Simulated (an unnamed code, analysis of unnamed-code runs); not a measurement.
# V_Al in Al2O3 (R-3c): charge-transition levels and formation energies

Charge states of V_Al in Al2O3 (R-3c), set against the band edges. Model: a cell of 80 host atoms with 1 Al taken out.

Calculated with the unnamed code; place-levels on PBE runs: charge-transition levels and formation energies with image-charge correction and potential alignment at the atomic sites; PAW set soft_1.

**What experiment says.**

“Multi-petahertz electron interference in Cr:Al2O3 solid-state material” (2018, pmc:5906618) quotes from earlier work for Al2O3, alpha (corundum) (high-purity reference sample): band gap (optical band gap of host from absorption) 8.7 eV [literature value quoted for a high-purity sample; optical absorption edge, temperature …].

Report form: the programs' logs are mostly left out.

## (1) The structure

The cell holds 79 atoms: 31 Al and 48 O. Its edges and angles: a = 10.361 Å, b = 10.361 Å, c = 10.361 Å, α = 55.3°, β = 55.3°, γ = 55.3°. It derives from Al2O3 (space group R-3c). Nearest the centre at fractional (0.426, 0.426, 0.426): O25 at 1.87 Å, O48 at 1.87 Å, O19 at 1.87 Å, O17 at 1.99 Å, O46 at 1.99 Å, O24 at 1.99 Å, Al1 at 2.68 Å, Al32 at 2.82 Å.

Structure file:

The host's dielectric constants go in as inputs: (3.29, 3.29, 3.26) for the electrons alone, (9.66, 9.66, 11.75) with the ions, from a response run on this crystal (DFPT, PBEsol) at that run's own cell.

The cell's shortest repeat is 9.6 Å.

## (2) The runs of each charge state

Levels follow from differences of total energies between charge states, each relaxed by itself.

Each atom starts 0.05 Å or so off its site in a random direction: a symmetric start keeps its symmetry, and would miss off-centre moves and Jahn–Teller distortions. Forces are taken at the zone centre alone. The cell holds 1 electron more than the neutral one, with a uniform background that keeps it neutral on the whole.

The sampling was tested on the host first: at the k-points planned (1x1x1 Gamma-centred) its energy lies 0.006 eV an atom from the dense-mesh value, under the bound of 0.02 eV set for this test; that bounds the host's error, not the defect's.

One of the inputs; charge, spin and start change from state to state.

qm1.relax_smeared/input.yaml reads:

```yaml
crystal:
  lattice:
    - [2.40394176, 1.38791642, 4.3742071]
    - [-2.40394176, 1.38791642, 4.3742071]
    - [0.0, -2.77583285, 4.3742071]
  atoms:
    - { symbol: Al, position: [0.64788771, 0.64788771, 0.64788771] }
    - { symbol: Al, position: [0.85211229, 0.85211229, 0.85211229] }
    - { symbol: Al, position: [0.14788771, 0.14788771, 0.14788771] }
    - { symbol: Al, position: [0.35211229, 0.35211229, 0.35211229] }
    - { symbol: O, position: [0.44385086, 0.05614914, 0.75] }
    - { symbol: O, position: [0.94385086, 0.25, 0.55614914] }
    - { symbol: O, position: [0.05614914, 0.75, 0.44385086] }
    - { symbol: O, position: [0.75, 0.44385086, 0.05614914] }
    - { symbol: O, position: [0.25, 0.55614914, 0.94385086] }
    - { symbol: O, position: [0.55614914, 0.94385086, 0.25] }
  supercell: [2, 2, 2]
  defects: [{ vacancy: 1 }]
total_charge: -1
basis:
  ecutwfc: 420
  xc_grid: 2
hamiltonian:
  xc: pbe
  pseudopotentials: { kind: paw, paw: { folder: soft_1 } }
kpoints:
  mp_grid: { grid: [1, 1, 1] }
scf:
  occupations: { method: fermi_dirac, width: 0.01 }
  max_iter: 80
output:
  forces: true
  charged_corrections: { epsilon: [3.29, 3.29, 3.26], static_epsilon: [9.66, 9.66, 11.75] }
relax:
  f_tol: 0.01
  max_steps: 80
  random_displacement: { amplitude: 0.05, seed: 9086 }
checkpoint:
  write: "../qm1.relax_smeared.run"
  compress: false
  write_wavefunctions: true
  write_every: 100000
```

Launch:

```
> dft run input.yaml --threads 4 --pin off --max-ram 7536MiB --backend cpu --events-out ev --progress --plain --runs-dir out
```

The run of this state that the levels use, under PBE:

qm1.point/input.yaml reads:

```yaml
crystal:
  checkpoint: "../qm1.relax_smeared.run"
  host: checkpoint
total_charge: -1
basis:
  ecutwfc: 420
  xc_grid: 2
hamiltonian:
  xc: pbe
  pseudopotentials: { kind: paw, paw: { folder: soft_1 } }
kpoints:
  mp_grid: { grid: [1, 1, 1] }
scf:
  occupations: { method: fermi_dirac, width: 0.01 }
  max_iter: 80
output:
  forces: true
  eigenvalues: true
  charged_corrections:
    epsilon: [3.29, 3.29, 3.26]
    static_epsilon: [9.66, 9.66, 11.75]
    defect_position: [0.426056, 0.426056, 0.426056]
  eigenstates: { localisation: true }
  populations: true
  band_densities: [{ bands: [v1, v1] }, { bands: [c1, c1] }]
  write_density: true
  write_potential: true
  volumetric_format: npy
checkpoint:
  read: "../qm1.relax_smeared.run"
  write: "../qm1.point.run"
  compress: false
  write_wavefunctions: false
  write_every: 100000
```

Relaxations under PBE at the zone centre alone; times on 4 threads of Arm Neoverse V2, shared host:

```csv
charge,moment (μB),occupations,outcome,steps,largest displacement against the far atoms (Å),time
−1,0,fermi-dirac,converged,7,0.18,36 s
−1,2,fermi-dirac,converged,8,0.18,88 s
0,1,fermi-dirac,converged,10,0.18,2.1 min
0,3,fermi-dirac,converged,8,0.18,96 s
```

Single points under PBE at the zone centre alone; times on 4 threads of Arm Neoverse V2, shared host:

```csv
charge,moment (μB),occupations,outcome,time
−1,0,fermi-dirac,converged,3.6 s
−1,2,fermi-dirac,converged,15 s
0,1,fermi-dirac,converged,13 s
0,3,fermi-dirac,converged,14 s
```

Distances (Å) from the ideal centre to the nearest atoms after relaxation with PBE:

```csv
charge,moment (μB),1.,2.,3.,4.,5.,6.
−1,0,O 2.04,O 2.04,O 2.05,O 2.14,O 2.14,O 2.14
−1,2,O 2.05,O 2.05,O 2.05,O 2.13,O 2.13,O 2.13
0,1,O 2.05,O 2.05,O 2.05,O 2.14,O 2.14,O 2.14
0,3,O 2.04,O 2.05,O 2.05,O 2.13,O 2.13,O 2.13
```

## (3) Placing the levels, PBE

A charged cell interacts with its images and the background, and its potential has another zero than the host's. place-levels removes the first by a point-charge model, screened by the static dielectric constant since the ions have relaxed around the charge, and the second by comparing potentials at atoms far from the defect.

The host is a run of the defect-free crystal in the same cutoffs, grids and k-points, so that basis and sampling errors cancel in part in the differences. The host is run in a cell of 10 atoms on a matching mesh. Its band edges are searched through the zone by a band path, so the gap is smaller than, or equal to, that on the mesh. Chemical potentials are energies per atom of Al (fcc), run with the same functional and cutoff.

levels.point.yaml reads:

```yaml
host:
  run: host.point.run
states: [qm1.point.run, qm1_M2.point.run, q0_M1.point.run, q0_M3.point.run]
geometry_from:
  qm1.point.run: qm1.relax_smeared.run
  qm1_M2.point.run: qm1_M2.relax_smeared.run
  q0_M1.point.run: q0_M1.relax_smeared.run
  q0_M3.point.run: q0_M3.relax_smeared.run
  host.point.run: host.relax.run
chemical_potentials:
  Al:
    energy: -537.508808
    dataset: <sha256 of the dataset>
epsilon: [3.29, 3.29, 3.26]
static_epsilon: [9.66, 9.66, 11.75]
vertical:
  - { from: qm1.point.run, to: qm1.point_neutral.run }
  - { from: qm1_M2.point.run, to: qm1_M2.point_neutral.run }
```

Launch:

```
> dft place-levels levels.point.yaml -- --threads 4 --pin off --max-ram 7536MiB
```

It took 0.33 s on 4 threads of Arm Neoverse V2, shared host.

Levels between the charges placed, in eV above the valence top:

```csv
,gap (eV),(0/−1)
PBE,5.85,0.62
```

Corrections by state:

```csv
charge,moment (μB),image terms and alignment (eV),band filling (eV),ε used,"over the lowest of its charge, as the program ranks them, band filling apart (eV)"
0,3.0,0.000,-,-,0.000
−1,2.0,0.542,-,"principal values (9.66, 9.66, 11.75)",0.000
0,1.0,0.000,-,-,0.065
−1,0.0,0.548,-,"principal values (9.66, 9.66, 11.75)",0.286
```

The charged structures listed were also run neutral, and place-levels reads from each pair, by the potential or the spins, how wide the charge is by which they differ; that can be the carrier of either run.

```csv
charge,rms radius (Å),spread where it is widest against the cell (Å),wide from (Å),reading
−1,2.8,1.59,1.37,wide
```

The neutral runs of these pairs need not share the spin of the lowest neutral state, and very wide values only mean spread over the cell.

From the program's caveats on the states, each cut to its opening words:

- charge 0 (3 μB), −1 (2 μB), 0 (1 μB), −1: its only k-point is the zone centre, where a defect's energies can be off by tenths of an eV or more
- charge 0 (3 μB): its displacements don't fall off away from the defect: farther atoms stand 0.013 Å off the host's places
- charge −1 (2 μB): it parts from the run at its places by a charge that spreads by about 1.6 Å along one vector (1.4 Å or more is wide), by the spins about the atoms, where the [...]
- charge −1 (2 μB), 0 (1 μB): its displacements don't fall off away from the defect: farther atoms stand 0.016 Å off the host's places
- charge −1: it parts from the run at its places by a charge that spreads by about 1.7 Å along one vector (1.4 Å or more is wide), by the spins about the atoms, where the [...]

The host's formation energy from the elements is -2.977 eV per atom; it sets how far the chemical potentials can move.

Limit set by the element alone; other compounds of these elements are not counted. Chemical potentials from the elements' reference states: Al 0.00 eV, O -4.96 eV. Formation energy by charge state (Al-rich; gap 5.85 eV):

```csv
charge,at valence top (eV),at conduction bottom (eV),correction included (eV)
0,11.63,11.63,0.00
−1,12.26,6.41,0.54
```

(Fermi level (eV), lowest formation energy (eV)): (0.00, 11.63), (0.53, 11.63), (1.06, 11.19), (1.59, 10.66), (2.13, 10.13), (2.66, 9.60), (3.19, 9.06), (3.72, 8.53), (4.26, 8.00), (4.79, 7.47), (5.32, 6.94), (5.85, 6.41)

Limit set by the element alone; other compounds of these elements are not counted. Chemical potentials from the elements' reference states: O 0.00 eV, Al -7.44 eV. Formation energy by charge state (O-rich; gap 5.85 eV):

```csv
charge,at valence top (eV),at conduction bottom (eV),correction included (eV)
0,4.19,4.19,0.00
−1,4.81,-1.04,0.54
```

```tsv
Fermi level (eV)	lowest formation energy (eV)
0.00	4.19
0.53	4.19
1.06	3.75
1.59	3.22
2.13	2.69
2.66	2.16
3.19	1.62
3.72	1.09
4.26	0.56
4.79	0.03
5.32	-0.51
5.85	-1.04
```

## (4) Another choice

In this try the input is made faulty on purpose, to show what that does.

A choice is tested by changing it alone.

levels.try0.yaml is levels.point.yaml with these lines changed:

```diff
-epsilon: [3.29, 3.29, 3.26]
-static_epsilon: [9.66, 9.66, 11.75]
+epsilon: 1.0001
+static_epsilon: 1.0001
```

Launch:

```
> dft place-levels levels.try0.yaml -- --threads 4 --pin off --max-ram 7536MiB
```

Wall time 0.34 s (4 threads of Arm Neoverse V2, shared host).

The change: no screening of the image charge.

Levels in eV above the valence top; the changed ones are not the defect's:

```csv
,gap (eV),(0/−1)
changed,5.85,2.00
as set up,5.85,0.62
```

The largest shift is 1.38 eV.

## (5) A changed set-up

levels.try1.yaml is levels.point.yaml with these lines changed:

```diff
-epsilon: [3.29, 3.29, 3.26]
-static_epsilon: [9.66, 9.66, 11.75]
+epsilon: 4.36
+static_epsilon: 13.71
```

Launch:

```
> dft place-levels levels.try1.yaml -- --threads 4 --pin off --max-ram 7536MiB
```

The job ended after 0.34 s (4 threads of Arm Neoverse V2, shared host).

The change: single dielectric constants in place of the tensors, a third over their means.

Levels in eV above the valence top; the changed ones are not the defect's:

```csv
,gap (eV),(0/−1)
changed,5.85,0.59
as set up,5.85,0.62
```

The largest shift is 0.03 eV.

## (6) What came out

```yaml
gap_of_the_host: 5.85 eV (PBE)
level_0_minus_1: 0.62 eV above the valence top
lowest_of_the_charges_placed_just_above_the_valence_top_0p02_ev: 0
lowest_of_the_charges_placed_just_below_the_conduction_bottom_0p02_ev: −1
lowest_formation_energy_at_mid_gap_of_the_charges_run_al_rich: 9.33 eV
lowest_formation_energy_at_mid_gap_of_the_charges_run_o_rich: 1.89 eV
```

In words: Of the charges placed (−1 and 0), the lowest changes at 0.62 eV (0/−1) above the valence top, in a gap of 5.85 eV. Charges above 0 and below −1 were not placed, so these runs say nothing of levels that involve them. States placed: 0 at 3 μB and 1 μB; −1 at 2 μB and 0 μB. Other spin states or structures, where not listed, weren't placed. What this leaves open: sampling at the zone centre alone can move energies of charged and open-shell states by tenths of an eV or more in cells of this size; PBE makes the gap too small and tends to spread out bound carriers; where a gas molecule sets a chemical potential or the host's formation energy, its binding is uncorrected.

Calculation against experiment:

```
                                                                                                 quantity  measured              PBE
band gap (least gap of the host; the measured gap is an optical one, which needn't be the least gap) (eV)       8.7  5.85 (-2.85 eV)
```

Measured values from pmc:5906618 (2018).

How well it matches: The band gap is off by -2.85 eV: a clear miss. Local and semilocal functionals usually give gaps below the measured ones. An optical gap can lie under the band gap by the exciton's binding. Zero-point and thermal motion shift the measured gap.

[Logs are printed without paths, hosts, clocks, repeated set-up lines and the standing remarks that a program may print on its own settings, such as how far it seeks lower states.]

[Hosts, paths, dates, database ids (printed as entryN), source tags and the programs' standing remarks are cut or masked in the printed files.]

[Where a table of states has a column of steps, it counts the stored structures, which are thinned; the runs took as many ionic steps or more.]

[A defect's name tells the site on which it was built; relaxed atoms can leave that site.]

[For some hosts the program warned that the k-mesh of the response run may be too coarse for force constants and the static dielectric constant; such warnings are not shown here.]
